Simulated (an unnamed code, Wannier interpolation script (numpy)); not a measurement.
# HgS: cost and accuracy of the Hall conductivities, part 2 of 2

Cheaper and tighter settings are run for HgS. Which results move, and what do they cost?

unnamed code; PBEsol, plane waves, spinors with spin–orbit coupling; Wannier interpolation.

So far. Step 8 (Self-consistent run, the unnamed code): The run, held to time reversal, converged; its Fermi energy lies at 8.30 eV on this program's zero. Step 8 (Self-consistent run, the unnamed code): Against the run before, the free energy moves by -2.2 meV an atom.

## 9. Overlaps and projections

Level of this step: PBEsol plane-wave DFT on spinors with spin-orbit coupling, PAW potentials; Wannier functions (unnamed code).

The Wannier step is made anew for this run.

Trial orbitals: Hg 6s, Hg 5d, S 3s and S 3p (20 spinor functions). The windows are counted from 8.28 eV, midway between the highest filled and the lowest empty state of the run before: outer to 10.0 eV above it, frozen to -0.3 eV.

Input file input.yaml:

```yaml
crystal:
  lattice:
    - [0.0, 2.92585, 2.92585]
    - [2.92585, 0.0, 2.92585]
    - [2.92585, 2.92585, 0.0]
  atoms:
    - { symbol: Hg, position: [0.0, 0.0, 0.0] }
    - { symbol: S, position: [0.25, 0.25, 0.25] }
kpoints:
  mp_grid: { grid: [8, 8, 8] }
scf:
  occupations: { method: fermi_dirac, width: 0.05 }
  n_extra_bands: 4
  max_iter: 120
hamiltonian:
  xc: pbesol
magnetization:
  noncollinear: true
  spin_orbit: true
checkpoint:
  read: ck
output:
  wannier:
    kmesh: [5, 5, 5]
    projections:
      - { species: Hg, l: s, shell: 6 }
      - { species: Hg, l: d, shell: 5 }
      - { species: S, l: s, shell: 3 }
      - { species: S, l: p, shell: 3 }
    seedname: w
    disentanglement: { window: [-5.24, 18.28], frozen_window: [-5.24, 7.95] }
```

Run with:

```sh
dft run input.yaml --threads 4 --pin off --max-ram 9216MiB --backend cpu --events-out ev --progress --plain --runs-dir out
```

Numbers of over 12 decimals in the logs are rounded to 6 here.

The program printed:

```text
[...]
Crystal: 2 atoms, lattice volume = 50.094 Å³
Basis set: ecut = 420 eV, 941 PW (Γ)
Bands: 30, of which v1, the nominal top of the filled ones, is band 26 counted from 1 (25 counted from 0)
Symmetry: 24 space group operations + 24 with time reversal
[...]
k-points: 29 of 512 (time reversal used)
Projection manifold: j_resolved (fully-relativistic pseudo-atomic orbitals)
[...]
--- Band table (eV; the first three rows and the last of 29) ---
  k-point 0: bands = [... 22 lower, 8.1923, 8.1923, 8.1923, 8.1923, 8.3036, 8.3036, 13.0653, 13.0653]
  k-point 1: bands = [... 22 lower, 7.9828, 8.0991, 8.1031, 8.1031, 8.9548, 8.9548, 13.1431, 13.1431]
  k-point 2: bands = [... 22 lower, 7.6065, 7.7336, 7.7336, 7.7718, 9.5336, 9.5336, 13.4449, 13.4449]
  k-point 28: bands = [... 22 lower, 5.1531, 5.4566, 5.7115, 6.0651, 11.9853, 12.0278, 13.3096, 13.4397]
[key lines of the parts left out:]
SCF converged after 3 iterations
Magnetization: |M| = 0.0000 μB,  M = (+0.0000, +0.0000, +0.0000) μB
Free energy (F): -14593.148662 eV
Fermi energy:    8.300667 eV
```

It took 4.1 s on 4 threads of Intel Xeon Platinum 8488C (Sapphire Rapids), shared host; peak memory 0.6 GiB.

The run wrote the overlaps, projections and energies for the next step.

## 10. Berry-phase sums

The script again builds its own model from the overlaps and sums it.

Input file berry.in:

```
seed = w
model = projections
fermi_energy = 8.28115
temperature = 100
threads = 4
meshes = 30 30 30  60 60 60  95 95 95
reduce_mesh = true
outer_window = -5.24 16.97
frozen_window = -5.24 8.20
subspace_iterations = 15
spread_steps = 150
start = atomic
broadening = 0.1
plane = -0.5 -0.5 -0.0  1 0 0  0 1 0
plane_points = 61
bands_file = bands.tsv
path = 0 0 0  -0.5 -0.5 0  -0.375 -0.375 0.25  -0.375 -0 0.375  0 0 0  -0 -0 0.5
check_window = 0.32
```

Run with:

```sh
python berry.py berry.in
```

The program printed:

```text
Wannier interpolation of Berry-phase quantities

 bands 36, functions 20, k-points 125 (5 5 5), neighbours 8
 states in the outer window: 24 to 26; frozen: 18 to 18
 subspace: Omega_I = 20.7695 A^2 after 15 iterations; least singular value of the projections 5.74e-01; spread descent 15 steps; share on the trial orbitals 0.9911
 total spread 25.6902 A^2
   n      centre (A)                     spread (A^2)
   1    0.0000    0.0000    0.0000     2.3175
   2    0.0000    0.0000    0.0000     2.3175
   3    0.0000    0.0000    0.0000     0.7671
   4    0.0000    0.0000    0.0000     0.7671
   5    0.0000    0.0000    0.0000     0.8091
   6    0.0000    0.0000    0.0000     0.8091
[...]
sums are averaged over 48 operations of the point group (24 with time reversal)

 bands on the path within 0.32 eV of the Fermi level: miss against the run's own, r.m.s. 7.3 meV, largest 37 meV (123 levels)
 model ready after 2 s

 anomalous Hall conductivity at the Fermi level (S/cm)
   mesh            T = 0: yz          zx          xy    |  T: yz          zx          xy       seconds   points summed
   30   30   30          0.0         0.0         0.0  |         0.0         0.0         0.0       5.1     27000
   60   60   60          0.0         0.0         0.0  |         0.0         0.0         0.0       2.0      9000
   95   95   95          0.0         0.0         0.0  |         0.0         0.0         0.0       5.4     27500
 mesh 30 30 30: spin Hall z:xy x:yz y:zx     -82.5     -82.5     -82.5; orbital    -277.9    -277.9    -277.9; Nernst   0.000   0.000   0.000
 mesh 60 60 60: spin Hall z:xy x:yz y:zx     -82.6     -82.6     -82.6; orbital    -277.8    -277.8    -277.8; Nernst   0.000   0.000   0.000
 mesh 95 95 95: spin Hall z:xy x:yz y:zx     -82.5     -82.5     -82.5; orbital    -277.8    -277.8    -277.8; Nernst   0.000   0.000   0.000
 largest part removed by the averaging on the shifted mesh 30 30 30 (noise of model and mesh): ahc 3, shc 1, ohc 3

 at the Fermi level, T = 100 K: states below 18.000, density of states 0.006 /eV a cell
[...]
plasma energies xx yy zz (eV):    0.053    0.053    0.053
[...]
spin Hall conductivity ((hbar/e) S/cm); rows current, columns field
   x         0.0        0.0        0.0
             0.0        0.0      -82.5
             0.0       82.5        0.0
   y         0.0        0.0       82.5
             0.0        0.0        0.0
           -82.5        0.0        0.0
   z         0.0      -82.5        0.0
            82.5        0.0        0.0
             0.0        0.0        0.0
 orbital (atom-centred) Hall conductivity ((hbar/e) S/cm); rows current, columns field
   x         0.0        0.0        0.0
             0.0        0.0     -277.8
             0.0      277.8        0.0
   y         0.0        0.0      277.8
             0.0        0.0        0.0
          -277.8        0.0        0.0
   z         0.0     -277.8        0.0
           277.8        0.0        0.0
             0.0        0.0        0.0
[...]
curvature map on 61 x 61 points: largest |Omega| x y z (A^2)      353.7      353.7        0.0

 done after 16 s
```

Wall time 16 s (4 threads); peak memory 0.2 GiB.

The frozen window ends too close to the Fermi energy, so its sums are not taken as properties.

Read from the output:

* least singular value of the projections: 0.5743
* miss along the path near the Fermi energy, r.m.s.: 0.007344 eV
* miss along the path near the Fermi energy, largest: 0.03694 eV

## 11. What came out

* comparison: none obtained

What this shows: Fewer than two runs gave values that stand (420 eV, SCF 5×5×5, Wannier 3×3×3: the model missed its limits, 420 eV, SCF 6×6×6, Wannier 4×4×4: the model missed its limits and 420 eV, SCF 8×8×8, Wannier 5×5×5: the model missed its limits), so the series gives no comparison.

[Logs and program files are shortened in this print: banners, set-up blocks, solver, clock and traceback lines can be left out without a mark of their own.]

[Logs are printed without paths, hosts, clocks, repeated set-up lines and the standing remarks that a program may print on its own settings, such as how far it seeks lower states.]

[Hosts, paths, dates, database ids (printed as entryN), source tags and the programs' standing remarks are cut or masked in the printed files.]

[Where a cell is said to come from a database of computed structures, the database is the Materials Project.]

[Lattice constants of own cells that a recipe calls measured were typed without a cited source.]
